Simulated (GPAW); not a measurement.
**Magnetic state of CrPdO2 from several starts**

Wanted: the moments of CrPdO2 and the energy of each order that was tried.

Calculated with GPAW 26.7.0; PBE with U = 3.5 eV on Cr d; plane waves with GPAW's PAW setups, scalar-relativistic.

**Measured values to reproduce.**

For PdCrO2, delafossite (NaCl-flux-grown single crystal, zero field, 2 K), “Magnetic structure of the conductive triangular-lattice antiferromagnet PdCrO2” (2014, arxiv:1403.2804) gives, by single-crystal neutron diffraction, magnetic refinement: moment (ordered moment per Cr, 120-degree structure models (3) and (4)) 2.2 μB [model-dependent refined moment; no uncertainty given; coplanar and non-coplanar models …].

## (1) Starting point

Symmetry: R-3m, No. 166, trigonal system. The conventional cell has a = 2.944 Å, b = 2.944 Å, c = 18.058 Å, α = 90.00°, β = 90.00°, γ = 120.00°. Nearest to Cr lie 6 O at 1.97 Å. Nearest to Pd lie 2 O at 2.01 Å. O has 3 Cr at 1.97 Å and 1 Pd at 2.01 Å nearest. Farther neighbours and most contacts between anions are not listed.

The cell comes from a database of computed structures and need not be the stable phase.

## (2) Start 1: ferro +

The parallel start comes first: it fits the smallest cell, keeps the most symmetry and shows whether parallel moments form. A Hubbard term is added for the open shell, at a value in common use.

Input file order1.py:

```python
import json
import numpy as np
from ase import Atoms
from ase.parallel import paropen, parprint
from gpaw import GPAW

atoms = Atoms(['Cr', 'Pd', 'O', 'O'],
    cell=[[1.47205629, 0.8498921, 6.01939764],
         [-1.47205629, 0.8498921, 6.01939764],
         [0.0, -1.69978419, 6.01939764]],
    scaled_positions=[[0.5, 0.5, 0.5],
         [0.0, 0.0, 0.0],
         [0.88867409, 0.88867409, 0.88867409],
         [0.11132591, 0.11132591, 0.11132591]],
    pbc=True,
    magmoms=[3.0, 0.0, 0.0, 0.0])
atoms.calc = GPAW(mode={'name': 'pw', 'ecut': 700},
    xc='PBE',
    kpts={'size': (10, 10, 10), 'gamma': True},
    occupations={'name': 'fermi-dirac', 'width': 0.02},
    convergence={'density': 1e-05, 'energy': 1e-05},
    maxiter=200,
    setups={'Cr': ':d,3.5'},
    symmetry={'tolerance': 1e-4},
    txt='order1.txt')
e = atoms.get_potential_energy(force_consistent=True)
res = {'free_energy': e, 'energy_sigma0': atoms.get_potential_energy(), 'fermi_energy': atoms.calc.get_fermi_level()}
res['moments'] = atoms.get_magnetic_moments().tolist()
res['total'] = atoms.get_magnetic_moment()
parprint('site moments (muB):', np.round(res['moments'], 3))
parprint(f"total moment: {res['total']:.3f} muB")
parprint(f'free energy: {e:.6f} eV')
atoms.calc.write('order1.gpw')
with paropen('results.json', 'w') as f:
    json.dump(res, f)
```

The run is started by

```bash
$ OMP_NUM_THREADS=1 mpirun -n 4 gpaw python order1.py > order1.log
```

The program printed:

```text
UserWarning: The angles between your unit-cell vectors are 27.2, 27.2 and 27.2 degrees.  Results may be wrong!  Please Niggli-reduce your unit-cell so that the angles are closer to 90 degrees:

  from ase.build import niggli_reduce
  niggli_reduce(atoms)

UserWarning: The angles between your unit-cell vectors are 27.2, 27.2 and 27.2 degrees.  Results may be wrong!  Please Niggli-reduce your unit-cell so that the angles are closer to 90 degrees:

  from ase.build import niggli_reduce
  niggli_reduce(atoms)

UserWarning: The angles between your unit-cell vectors are 27.2, 27.2 and 27.2 degrees.  Results may be wrong!  Please Niggli-reduce your unit-cell so that the angles are closer to 90 degrees:

  from ase.build import niggli_reduce
  niggli_reduce(atoms)

UserWarning: The angles between your unit-cell vectors are 27.2, 27.2 and 27.2 degrees.  Results may be wrong!  Please Niggli-reduce your unit-cell so that the angles are closer to 90 degrees:

  from ase.build import niggli_reduce
  niggli_reduce(atoms)

site moments (muB): [ 2.861 -0.094 -0.025 -0.025]
total moment: 2.859 muB
free energy: -27.998463 eV

--- order1.txt ---
Input parameters:
  mode=PW(ecut=700),
  convergence={'density': 1e-05, 'energy': 1e-05},
  kpts=MonkhorstPack(size=(10, 10, 10), gamma=True),
  maxiter=200,
  occupations=Occupations(name='fermi-dirac', width=0.02),
  setups={'Cr': ':d,3.5'},
  symmetry=Symmetry(tolerance=0.0001),
  xc=XC(name='PBE')

Diagonalizing LCAO Hamiltonian
Converting LCAO to pw mode

       O

       Cr

       O

       Pd

Atoms  # Å, Bohr magnetons
|   | symbol |         x |        y |         z |    initial magnetic moments |
|---|--------|-----------|----------|-----------|-----------------------------|
| 0 |     Cr |  0.000000 | 0.000000 |  9.029096 | ( 0.0000,  0.0000,  3.0000) |
| 1 |     Pd |  0.000000 | 0.000000 |  0.000000 | ( 0.0000,  0.0000,  0.0000) |
| 2 |      O |  0.000000 | 0.000000 | 16.047848 | ( 0.0000,  0.0000,  0.0000) |
| 3 |      O | -0.000000 | 0.000000 |  2.010345 | ( 0.0000,  0.0000,  0.0000) |

Unit cell  # Å
| periodic |         x |         y |        z |  lengths |    angles |
|----------|-----------|-----------|----------|----------|-----------|
|      yes |  1.472056 |  0.849892 | 6.019398 | 6.254791 | 27.224343 |
|      yes | -1.472056 |  0.849892 | 6.019398 | 6.254791 | 27.224343 |
|      yes |  0.000000 | -1.699784 | 6.019398 | 6.254791 | 27.224343 |

Number of symmetries: 12

BZ-sampling:
  Number of BZ points: 1000
  Number of IBZ points: 116

  Monkhorst-Pack size: [10, 10, 10]
  Monkhorst-Pack shift: [0.05, 0.05, 0.05]

K-points  # in reciprocal-cell coordinates
|     |                                coordinates |     weight |
|-----|--------------------------------------------|------------|
|   0 | (  0.00000000,   0.00000000,   0.00000000) | 0.00100000 |
|   1 | (  0.10000000,   0.00000000,  -0.10000000) | 0.00600000 |
|   2 | (  0.10000000,   0.00000000,   0.00000000) | 0.00600000 |
|   3 | (  0.10000000,   0.10000000,  -0.10000000) | 0.00600000 |
|   4 | (  0.10000000,   0.10000000,   0.00000000) | 0.00600000 |
|   5 | (  0.10000000,   0.10000000,   0.10000000) | 0.00200000 |
|   6 | (  0.20000000,  -0.10000000,  -0.10000000) | 0.00600000 |
|   7 | (  0.20000000,   0.00000000,  -0.20000000) | 0.00600000 |
|   8 | (  0.20000000,   0.00000000,  -0.10000000) | 0.01200000 |
|   9 | (  0.20000000,   0.00000000,   0.00000000) | 0.00600000 |
| ... |                                            |            |
| 115 | (  0.50000000,   0.50000000,   0.50000000) | 0.00100000 |

Plane wave coefficients: 1927
Cutoff: 700.0 eV

Spin-components: 2 (collinear spins)
Bands:           27
Projectors:      22
Spin-degeneracy: 1
Datatype:        complex128

Parallelization:
  kpt:    4
  domain: 1
  band:   1

Density:
  Valence electrons: 34.0
  Components: 2
  Grid points: [40 40 40]
  Charge: 0.0  # |e|

Potential:
  Grid points: [40 40 40]

species:
  Cr:
    name:    Chromium
    Z:       24.0
    valence: 6
    core:    18
    charge:  0.0  # [|e|]
    Hubbard: {U: 3.5,  # eV
              l: 2,
              scale: True}
    compensation charges:
      type: gauss
      rc: 0.35  # [Å]
      lmax: 2
    cutoffs:
      filter: 2.14  # [Å]
      core: 3.04  # [Å]
    projectors
    | kind |    occ | energy [eV] | rcut [Å] |
    |------|--------|-------------|----------|
    |   4s |  1.000 |      -4.007 |    1.164 |
    |   4p |  0.000 |      -0.989 |    1.217 |
    |   3d |  5.000 |      -2.913 |    1.111 |
    |    s |        |      23.205 |    1.164 |
    |    p |        |      26.223 |    1.217 |
    |    d |        |      24.299 |    1.111 |

    Using partial waves for Cr as LCAO basis

  Pd:
    name:    Palladium
    Z:       46.0
    valence: 16
    core:    30
    charge:  0.0  # [|e|]
    compensation charges:
      type: gauss
      rc: 0.38  # [Å]
      lmax: 2
    cutoffs:
      filter: 2.38  # [Å]
      core: 2.28  # [Å]
    projectors
    | kind |    occ | energy [eV] | rcut [Å] |
    |------|--------|-------------|----------|
    |   5s |  0.000 |      -3.315 |    1.228 |
    |   4p |  6.000 |     -51.209 |    1.360 |
    |   5p |  0.000 |      -0.314 |    1.360 |
    |   4d | 10.000 |      -4.047 |    1.228 |
    |    s |        |      23.896 |    1.228 |
    |    d |        |      23.165 |    1.228 |

    Using partial waves for Pd as LCAO basis

  O:
    name:    Oxygen
    Z:       8.0
    valence: 6
    core:    2
    charge:  0.0  # [|e|]
    compensation charges:
      type: gauss
      rc: 0.21  # [Å]
      lmax: 2
    cutoffs:
      filter: 1.17  # [Å]
      core: 0.83  # [Å]
    projectors
    | kind |    occ | energy [eV] | rcut [Å] |
    |------|--------|-------------|----------|
    |   2s |  2.000 |     -23.961 |    0.688 |
    |   2p |  4.000 |      -9.029 |    0.598 |
    |    s |        |       3.251 |    0.688 |
    |    p |        |      18.182 |    0.598 |
    |    d |        |       0.000 |    0.619 |

    Using partial waves for O as LCAO basis

Reference energy: -169891.572770  # eV

eigensolver:
  PPCG
  Converge bands: occupied
  niter=2

density mixing:
  MSR1-Mixer
  Pratt-step length: 0.05
  Maximum mixing coefficient: 0.75
  Old densities: 10
  SVD Regularization: 0.005
  Good broyden scale: 1.0
  Trust region scale: 1.0
  Backstep threshold: 4.0
  History deletion threshold: 6.0
  Fourier metric: weight=20.0, sigma=0.015

occupation numbers:
  Fermi-Dirac:
    width: 0.0200  # eV

poisson solver:
  ecut: 5600.0  # eV

xc functional:
  name: PBE with 2 nearest neighbor stencil

convergence criteria:
- Maximum integral of absolute [dens]ity change: 1e-05 electrons / valence electron
- Maximum [total energy] change in last 3 cyles: 1e-05 eV / valence electron
- Maximum integral of absolute [eigenst]ate change: 4e-08 eV^2 / valence electron
maximum number of iterations: 200

SCF iterations
|iter     |      energy | eigst |  dens |  magmom |
|---------|-------------|-------|-------|---------|
|iter:   1|       0s |  -42.407255 | +0.42 |       |  +2.9821|
|iter:   2|      24s |  -29.003492 | -0.46 | -0.42 |  +2.9311|
|iter:   3|      48s |  -27.582864 | -1.90 | -0.81 |  +2.8977|
|iter:   4|      71s |  -26.798559 | -1.37 | -0.89 |  +2.8994|
|iter:   5|      91s |  -27.115277 | -1.57 | -1.05 |  +2.8870|
|iter:   6|     111s |  -27.264334 | -2.54 | -1.15 |  +2.8237|
|iter:   7|     130s |  -27.664167 | -2.37 | -1.29 |  +2.7568|
|iter:   8|     151s |  -27.961461 | -2.65 | -1.53 |  +2.7172|
|iter:   9|     171s |  -28.013149 | -2.73 | -1.80 |  +2.7761|
|iter:  10|     191s |  -28.005044 | -3.14 | -2.05 |  +2.8252|
|iter:  11|     210s |  -28.001279 | -3.74 | -2.27 |  +2.8467|
|iter:  12|     231s |  -27.997008 | -3.14 | -2.46 |  +2.8806|
|iter:  13|     252s |  -27.997485 | -4.92 | -2.88 |  +2.8672|
|iter:  14|     279s |  -27.997543 | -5.61 | -3.31 |  +2.8616|
|iter:  15|     298s |  -27.997560c| -6.37 | -3.69 |  +2.8597|
|iter:  16|     313s |  -27.997564c| -7.32 | -4.14 |  +2.8591|
|iter:  17|     326s |  -27.997565c| -7.69c| -4.56 |  +2.8588|
|iter:  18|     334s |  -27.997566c| -7.97c| -4.97 |  +2.8587|
|iter:  19|     342s |  -27.997566c| -8.55c| -5.48c|  +2.8586|

Converged in 19 steps
Energy contributions relative to reference atoms: (reference = -169891.572770)

Energy contributions:
  Kinetic:          14.203333
  Coulomb:         -23.079344
  Zero:              0.445722
  External:          0.000000
  Xc:              -19.566379
  Entropy:          -0.001795
  Spinorbit:         0.000000
  ----------------------------
  Free energy:     -27.998463
  Extrapolated:    -27.997566

dipole moment: (0.000000, -0.000000, -53.452427)  # |e|*Ang

Total magnetic moment: (0.000000, 0.000000, 2.858618)

Local magnetic moments
|        x |        y |         z |
|----------|----------|-----------|
| 0.000000 | 0.000000 |  2.861248 |  # Cr   0
| 0.000000 | 0.000000 | -0.093683 |  # Pd   1
| 0.000000 | 0.000000 | -0.024546 |  # O    2
| 0.000000 | 0.000000 | -0.024546 |  # O    3

Fermi level: 7.571
Eigenvalues  # (at kpt = [0.000, 0.000, 0.000])
| band index |      eig [eV] | occ [0-1] |      eig [eV] | occ [0-1] |
|------------|---------------|-----------|---------------|-----------|
|          0 |       -42.734 |     1.000 |       -42.822 |     1.000 |
|        ... |               |           |               |           |
|         10 |         4.137 |     1.000 |         5.101 |     1.000 |
|         11 |         4.143 |     1.000 |         5.101 |     1.000 |
|         12 |         4.872 |     1.000 |         5.322 |     1.000 |
|         13 |         5.166 |     1.000 |         5.322 |     1.000 |
|         14 |         5.166 |     1.000 |         6.349 |     1.000 |
|         15 |         5.413 |     1.000 |         6.349 |     1.000 |
|         16 |         5.413 |     1.000 |        10.072 |     0.000 |
|         17 |         6.335 |     1.000 |        11.168 |     0.000 |
|         18 |         6.335 |     1.000 |        11.174 |     0.000 |
|         19 |        10.539 |     0.000 |        12.256 |     0.000 |
|         20 |        11.169 |     0.000 |        13.019 |     0.000 |
|         21 |        11.170 |     0.000 |        13.019 |     0.000 |
|         22 |        13.806 |     0.000 |        14.048 |     0.000 |
|         23 |        16.446 |     0.000 |        17.225 |     0.000 |
|         24 |        16.451 |     0.000 |        18.412 |     0.000 |
|        ... |               |           |               |           |
|         26 |        16.550 |     0.000 |        18.473 |     0.000 |

No gap
No difference between direct/indirect transitions
```

The job ended after 6.5 min (4 MPI ranks of Intel Xeon at 2.70GHz, shared host; peak memory 1.6 GiB).

The program warns that the cell vectors are strongly skewed. A reduced cell would be the safer input.

Spin moment in the augmentation sphere by atom:

| atom | spin moment in the augmentation sphere (μB) |
| --- | --- |
| Cr1 | 2.86 |
| Pd2 | -0.09 |
| O3 | -0.02 |
| O4 | -0.02 |

This step gave:

| Quantity | Value |
| --- | --- |
| magnetization | 2.859 μB |
| final state | ferromagnetic |

After 19 cycles the largest moment stands at 2.86 μB.

[end of part 1 of 2]

[Logs and program files are shortened in this print: banners, set-up blocks, solver, clock and traceback lines can be left out without a mark of their own.]

[Logs are printed without paths, hosts, clocks, repeated set-up lines and the standing remarks that a program may print on its own settings, such as how far it seeks lower states.]

[Hosts, paths, dates, database ids (printed as entryN), source tags and the programs' standing remarks are cut or masked in the printed files.]

[Where a cell is said to come from a database of computed structures, the database is the Materials Project.]
